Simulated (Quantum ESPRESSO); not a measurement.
# Bands by layer and vacuum level of bilayer T-TaS2, part 2 of 5

Wanted: the bands by layer, the work function or ionisation potential, and valence spectra of bilayer T-TaS2. The plain 1×1 cell leaves out the charge-density wave that the real sheet forms. Spin–orbit coupling is left out of the bands unless a step names it.

Quantum ESPRESSO 7.5; DFT, PBEsol, plane waves, ultrasoft GBRV pseudopotentials, scalar-relativistic.

So far. Step 2 (The crystal that the slab is cut from): The run ends at a pressure of 0.78 GPa, with forces up to 0.26 eV/Å.

### 3. Relaxation

System of this step: TaS2. The cell holds 6 atoms: 4 S and 2 Ta. Its edges and angles: a = 3.320 Å, b = 3.320 Å, c = 24.145 Å, α = 90.0°, β = 90.0°, γ = 120.0°. It derives from TaS2. How the cell was made: sheets cut from a layered crystal; 2 sheets. Regions: L1, 1 atom (1 S); L2, 1 atom (1 Ta); L3, 1 atom (1 S); rest, 3 atoms (2 S and 1 Ta). Vacuum lies along c.

The cut or typed positions aren't at rest, and spectra shift with geometry, so the relaxation comes first. A dispersion term is on, which sets the spacing of the sheets.

relax.in

```
&control
  calculation = 'relax'
  prefix = 'pes'
  outdir = './tmp'
  pseudo_dir = './pp'
  tprnfor = .true.
  nstep = 45
  forc_conv_thr = 0.00117
/
&system
  ibrav = 0
  nat = 6
  ntyp = 2
  ecutwfc = 40.0
  ecutrho = 200.0
  occupations = 'smearing'
  nbnd = 33
  smearing = 'fd'
  degauss = 0.00147
  vdw_corr = 'dft-d3'
  dftd3_version = 4
/
&electrons
  conv_thr = 3.6e-08
  mixing_beta = 0.3
  electron_maxstep = 120
  mixing_mode = 'local-TF'
/
&ions
/
ATOMIC_SPECIES
S 32.0600 s_pbesol_v1.4.uspp.F.UPF
Ta 180.9479 ta_pbesol_v1.uspp.F.UPF
CELL_PARAMETERS angstrom
 3.320000000 0.000000000 0.000000000
 -1.660000000 2.875204341 0.000000000
 0.000000000 0.000000000 24.145000000
ATOMIC_POSITIONS crystal
S 0.000000000 0.000000000 0.689376683
Ta 0.333333333 0.666666667 0.626251122
S 0.666666667 0.333333333 0.563125561
S 0.333333333 0.666666667 0.436874439
Ta 0.666666667 0.333333333 0.373748878
S 0.000000000 0.000000000 0.310623317
K_POINTS automatic
6 6 1 0 0 0
```

Started as:

```console
OMP_NUM_THREADS=1 mpirun -n 4 pw.x -nk 4 -in relax.in > relax.out
```

The program printed:

```text
[banner, memory and clock lines left out]
Program PWSCF v.7.5 starts

          URL

     Message from routine setup:
     using ibrav=0 with symmetry is DISCOURAGED, use correct ibrav instead

     G-vector sticks info

     bravais-lattice index     =            0
     lattice parameter (alat)  =       6.2739  a.u.
     unit-cell volume          =    1555.3589 (a.u.)^3
     number of atoms/cell      =            6
     number of atomic types    =            2
     number of electrons       =        50.00
     number of Kohn-Sham states=           33
     kinetic-energy cutoff     =      40.0000  Ry
     charge density cutoff     =     200.0000  Ry
     scf convergence threshold =      3.6E-08
     mixing beta               =       0.3000
     number of iterations used =            8  local-TF  mixing
     energy convergence thresh.=      1.0E-04
     force convergence thresh. =      1.2E-03
     Exchange-correlation= SLA  PW   PSX  PSC
                           (   1   4  10   8   0   0   0)
     nstep                     =           45

     celldm(1)=   6.273891  celldm(2)=   0.000000  celldm(3)=   0.000000
     celldm(4)=   0.000000  celldm(5)=   0.000000  celldm(6)=   0.000000

     crystal axes: (cart. coord. in units of alat)
               a(1) = (   1.000000   0.000000   0.000000 )
               a(2) = (  -0.500000   0.866025   0.000000 )
               a(3) = (   0.000000   0.000000   7.272590 )

     reciprocal axes: (cart. coord. in units 2 pi/alat)
               b(1) = (  1.000000  0.577350 -0.000000 )
               b(2) = (  0.000000  1.154701  0.000000 )
               b(3) = (  0.000000 -0.000000  0.137503 )

     PseudoPot. # 1 for S  read from file:
     ./pp/s_pbesol_v1.4.uspp.F.UPF
     Pseudo is Ultrasoft + core correction, Zval =  6.0
     Generated by new atomic code, or converted to UPF format
     Using radial grid of  907 points,  6 beta functions with:
                l(1) =   0
                l(2) =   0
                l(3) =   1
                l(4) =   1
                l(5) =   2
                l(6) =   2
     Q(r) pseudized with  8 coefficients,  rinner =    1.300   1.300   1.300
                                                       1.300   1.300

     PseudoPot. # 2 for Ta read from file:
     ./pp/ta_pbesol_v1.uspp.F.UPF
     Pseudo is Ultrasoft + core correction, Zval = 13.0
     Generated by new atomic code, or converted to UPF format
     Using radial grid of  921 points,  7 beta functions with:
                l(1) =   0
                l(2) =   0
                l(3) =   1
                l(4) =   1
                l(5) =   2
                l(6) =   2
                l(7) =   3
     Q(r) pseudized with  6 coefficients,  rinner =    1.300   1.300   1.300
                                                       1.300   1.300   1.300
                                                       1.300

     atomic species   valence    mass     pseudopotential
     S                 6.00    32.06000     S ( 1.00)
     Ta               13.00   180.94790     Ta( 1.00)

     12 Sym. Ops., with inversion, found

   Cartesian axes

     site n.     atom                  positions (alat units)
         1        S      tau(   1) = (   0.0000000   0.0000000   5.0135542  )
         2        Ta     tau(   2) = (  -0.0000000   0.5773503   4.5544679  )
         3        S      tau(   3) = (   0.5000000   0.2886751   4.0953815  )
         4        S      tau(   4) = (  -0.0000000   0.5773503   3.1772088  )
         5        Ta     tau(   5) = (   0.5000000   0.2886751   2.7181225  )
         6        S      tau(   6) = (   0.0000000   0.0000000   2.2590361  )

     DFT-D3 Dispersion Correction (3-body terms):
       Reference C6 values for interpolation:

         atom   Coordination number   C6
         S          0.000           268.01
         S          0.995           261.99
         S          1.990           251.62
         Ta         0.000          2327.65
         Ta         1.946          1319.50
         Ta         2.899           917.54

       Values used:

         atom   Coordination number  R0_AB[au]  C6      C8
         S          3.409            3.128    251.62  12327.25
         Ta        10.270            3.872    917.54 163439.10
         S          3.482            3.128    251.62  12327.25
         S          3.482            3.128    251.62  12327.25
         Ta        10.270            3.872    917.54 163439.10
         S          3.409            3.128    251.62  12327.25

         Molecular C6 ( Ry / a.u.^6 ) =     15320.28

     number of k points=     7  Fermi-Dirac smearing, width (Ry)=  0.0015
                       cart. coord. in units 2pi/alat
        k(    1) = (   0.0000000   0.0000000   0.0000000), wk =   0.0555556
        k(    2) = (   0.0000000   0.1924501   0.0000000), wk =   0.3333333
        k(    3) = (   0.0000000   0.3849002   0.0000000), wk =   0.3333333
        k(    4) = (   0.0000000  -0.5773503   0.0000000), wk =   0.1666667
        k(    5) = (   0.1666667   0.2886751   0.0000000), wk =   0.3333333
        k(    6) = (   0.1666667   0.4811252   0.0000000), wk =   0.6666667
        k(    7) = (   0.3333333   0.5773503   0.0000000), wk =   0.1111111

     Dense  grid:    74347 G-vectors     FFT dimensions: (  30,  30, 216)

     Smooth grid:    53295 G-vectors     FFT dimensions: (  25,  25, 192)

     Initial potential from superposition of free atoms

     starting charge      49.9978, renormalised to      50.0000

     negative rho (up, down):  1.826E-01 0.000E+00
     Starting wfcs are   42 randomized atomic wfcs

     per-process dynamical memory:    77.3 Mb

     Self-consistent Calculation

     iteration #  1     ecut=    40.00 Ry     beta= 0.30
     Davidson diagonalization with overlap
     ethr =  1.00E-02,  avg # of iterations =  3.6

     Threshold (ethr) on eigenvalues was too large:
     Diagonalizing with lowered threshold

     Davidson diagonalization with overlap
     ethr =  4.36E-04,  avg # of iterations =  3.1

     negative rho (up, down):  1.829E-01 0.000E+00

     total energy              =    -380.17599452 Ry
     estimated scf accuracy    <       0.23825423 Ry

     iteration #  2     ecut=    40.00 Ry     beta= 0.30
     Davidson diagonalization with overlap
     ethr =  4.77E-04,  avg # of iterations =  1.0

     negative rho (up, down):  1.857E-01 0.000E+00

     total energy              =    -380.12303728 Ry
     estimated scf accuracy    <       0.13247516 Ry

     iteration #  3     ecut=    40.00 Ry     beta= 0.30
     Davidson diagonalization with overlap
[...]
7.0994

     the Fermi energy is     2.6503 ev

!    total energy              =    -380.14208870 Ry
[...]
smearing contrib. (-TS)   =      -0.00088827 Ry
     internal energy E=F+TS    =    -380.14120043 Ry

     The total energy is F=E-TS. E is the sum of the following terms:
     one-electron contribution =   -2201.14778359 Ry
     hartree contribution      =    1105.42047665 Ry
     xc contribution           =    -117.55770999 Ry
     ewald contribution        =     833.27267796 Ry
     DFT-D3 Dispersion         =      -0.12886145 Ry

     convergence has been achieved in  15 iterations

[...]
Forces acting on atoms (cartesian axes, Ry/au):

[...]
atom    5 type  2   force =    -0.00000000   -0.00000000    0.00131157
     atom    6 type  1   force =     0.00000000   -0.00000000    0.00840790

     Total force =     0.015911     Total SCF correction =     0.000029
     Energy error            =      5.7E-04 Ry
     Gradient error          =      8.4E-03 Ry/Bohr

     number of scf cycles    =  11
     number of bfgs steps    =  10

     energy             old  =    -380.1415225969 Ry
     energy             new  =    -380.1420886999 Ry

     CASE: energy            _new < energy            _old

     new trust radius        =       0.1225009691 bohr
     new conv_thr            =       0.0000000020 Ry

ATOMIC_POSITIONS (crystal)
[...]
Ta               0.6666666670        0.3333333330        0.3815085666
S                0.0000000000        0.0000000000        0.3175173441

     XML data file
     NEW-OLD atomic charge density approx. for the potential

[...]
per-process dynamical memory:    98.2 Mb

     Self-consistent Calculation

[...]
total energy              =    -380.14251205 Ry
[...]
total energy              =    -380.14251204 Ry
     estimated scf accuracy    <       0.00000025 Ry

     iteration # 12     ecut=    40.00 Ry     beta= 0.30
[...]
total energy              =    -380.14251204 Ry
     estimated scf accuracy    <       0.00000006 Ry

     iteration # 13     ecut=    40.00 Ry     beta= 0.30
     Davidson diagonalization with overlap
     ethr =  2.84E-11,  avg # of iterations =  2.6

[...]
total energy              =    -380.14251205 Ry
     estimated scf accuracy    <          7.5E-09 Ry

     iteration # 14     ecut=    40.00 Ry     beta= 0.30
     Davidson diagonalization with overlap
     ethr =  1.51E-11,  avg # of iterations =  2.0

     negative rho (up, down):  1.959E-01 0.000E+00

     End of self-consistent calculation

          k = 0.0000 0.0000 0.0000 (  6679 PWs)   bands (ev):

[...]
6.7574

          k = 0.0000 0.1925 0.0000 (  6665 PWs)   bands (ev):

[...]
6.5426

          k = 0.0000 0.3849 0.0000 (  6655 PWs)   bands (ev):

[...]
7.2463

          k = 0.0000-0.5774 0.0000 (  6656 PWs)   bands (ev):

[...]
7.2590

          k = 0.1667 0.2887 0.0000 (  6634 PWs)   bands (ev):

[...]
7.0152

          k = 0.1667 0.4811 0.0000 (  6635 PWs)   bands (ev):

   -66.1003 -66.1003 -32.7968 -32.7968 -32.6357 -32.6357 -32.5057 -32.5056
   -10.5809 -10.4239 -10.1438 -10.0444  -3.7507  -3.5205  -2.8030  -2.4794
    -1.9122  -1.4280  -1.3876  -1.0773  -0.9147  -0.6758  -0.4138   0.0990
     2.6142   2.9246   4.2725   4.5442   5.6209   5.6408   5.9937   6.6821
     7.7561

          k = 0.3333 0.5774 0.0000 (  6564 PWs)   bands (ev):

   -66.0984 -66.0984 -32.7409 -32.7409 -32.7402 -32.7401 -32.4980 -32.4980
   -10.1781 -10.1781 -10.0636 -10.0635  -3.0017  -2.9817  -2.9817  -2.6727
    -2.6727  -2.5519  -1.4422  -1.4422  -0.9725  -0.9596  -0.4374  -0.4374
     3.9619   4.1297   4.1297   4.3196   4.3196   4.5018   6.5791   7.1015
     7.1015

     the Fermi energy is     2.6308 ev

!    total energy              =    -380.14251205 Ry
     estimated scf accuracy    <          1.5E-09 Ry
     smearing contrib. (-TS)   =      -0.00093120 Ry
     internal energy E=F+TS    =    -380.14158085 Ry

     The total energy is F=E-TS. E is the sum of the following terms:
     one-electron contribution =   -2258.01057830 Ry
     hartree contribution      =    1133.83435308 Ry
     xc contribution           =    -117.58071252 Ry
     ewald contribution        =     861.74586120 Ry
     DFT-D3 Dispersion         =      -0.13050432 Ry

     convergence has been achieved in  14 iterations

     negative rho (up, down):  1.959E-01 0.000E+00

     Forces acting on atoms (cartesian axes, Ry/au):

     atom    1 type  1   force =     0.00000000   -0.00000000   -0.00515622
     atom    2 type  2   force =    -0.00000000    0.00000000   -0.00094223
     atom    3 type  1   force =    -0.00000000   -0.00000000    0.00696530
     atom    4 type  1   force =    -0.00000000   -0.00000000   -0.00696530
     atom    5 type  2   force =     0.00000000   -0.00000000    0.00094223
     atom    6 type  1   force =    -0.00000000   -0.00000000    0.00515622

     Total force =     0.012328     Total SCF correction =     0.000213
     Energy error            =      4.2E-04 Ry
     Gradient error          =      7.0E-03 Ry/Bohr

     number of scf cycles    =  12
     number of bfgs steps    =  11

     energy             old  =    -380.1420886999 Ry
     energy             new  =    -380.1425120542 Ry

     CASE: energy            _new < energy            _old

     new trust radius        =       0.0131813666 bohr
     new conv_thr            =       0.0000000015 Ry

ATOMIC_POSITIONS (crystal)
S                0.0000000000        0.0000000000        0.6824957702
Ta               0.3333333330        0.6666666670        0.6186183416
S                0.6666666670        0.3333333330        0.5551835986
S                0.3333333330        0.6666666670        0.4448164014
Ta               0.6666666670        0.3333333330        0.3813816584
S                0.0000000000        0.0000000000        0.3175042298

     XML data file
     NEW-OLD atomic charge density approx. for the potential

     negative rho (up, down):  1.953E-01 0.000E+00

     per-process dynamical memory:    98.2 Mb

     Self-consistent Calculation

     iteration #  1     ecut=    40.00 Ry     beta= 0.30
     Davidson diagonalization with overlap
     ethr =  1.00E-06,  avg # of iterations =  5.0

     Threshold (ethr) on eigenvalues was too large:
     Diagonalizing with lowered threshold

     Davidson diagonalization with overlap
     ethr =  4.84E-08,  avg # of iterations =  2.1

     negative rho (up, down):  1.953E-01 0.000E+00

     total energy              =    -380.14265064 Ry
     estimated scf accuracy    <       0.00002404 Ry

     iteration #  2     ecut=    40.00 Ry     beta= 0.30
     Davidson diagonalization with overlap
     ethr =  4.81E-08,  avg # of iterations =  1.0

     negative rho (up, down):  1.953E-01 0.000E+00

     total energy              =    -380.14264687 Ry
     estimated scf accuracy    <       0.00001283 Ry

     iteration #  3     ecut=    40.00 Ry     beta= 0.30
     Davidson diagonalization with overlap
     ethr =  2.57E-08,  avg # of iterations =  2.0

     negative rho (up, down):  1.953E-01 0.000E+00

     total energy              =    -380.14264882 Ry
     estimated scf accuracy    <       0.00000054 Ry

     iteration #  4     ecut=    40.00 Ry     beta= 0.30
     Davidson diagonalization with overlap
     ethr =  1.08E-09,  avg # of iterations =  4.0

     negative rho (up, down):  1.953E-01 0.000E+00

     total energy              =    -380.14264886 Ry
     estimated scf accuracy    <       0.00000024 Ry

     iteration #  5     ecut=    40.00 Ry     beta= 0.30
     Davidson diagonalization with overlap
     ethr =  4.79E-10,  avg # of iterations =  2.0

     negative rho (up, down):  1.953E-01 0.000E+00
```

It took 2.5 min on 4 MPI ranks of Intel Xeon 6975P-C (Granite Rapids), shared host; 10 min of CPU time.

Relaxation path:

```csv
step,energy less that of the first step (eV),largest force (eV/Å)
1,0.0000,0.1833
2,-0.0023,0.1581
3,-0.0038,0.1214
4,-0.0052,0.0672
5,-0.0064,0.1286
6,-0.0075,0.1624
7,-0.0091,0.1849
8,-0.0119,0.2056
9,-0.0162,0.2227
10,-0.0224,0.2305
11,-0.0301,0.2162
12,-0.0358,0.1791
13,-0.0377,0.1122
14,-0.0390,0.0202
```

The atoms that moved most (Å):

```csv
atom,dx,dy,dz,length
S4,0.000,0.000,0.184,0.184
S3,0.000,0.000,-0.184,0.184
Ta2,0.000,0.000,-0.182,0.182
Ta5,0.000,0.000,0.182,0.182
S1,0.000,0.000,-0.169,0.169
S6,0.000,0.000,0.169,0.169
```

Numbers from this step:

| Item | Value |
| --- | --- |
| free energy | -5172.1055 eV |
| Fermi energy | 2.643 eV |

The relaxation ends 6.5 meV an atom lower, with a largest force of 0.020 eV/Å.

(Continued in part 3 of 5.)

[Logs are printed without paths, hosts, clocks, repeated set-up lines and the standing remarks that a program may print on its own settings, such as how far it seeks lower states.]

[Hosts, paths, dates, database ids (printed as entryN), source tags and the programs' standing remarks are cut or masked in the printed files.]

[Maps of the electrostatic potential energy from the unnamed code leave out the sawtooth potential of an applied field or a dipole correction, so their vacuum need not be flat; work functions include it.]
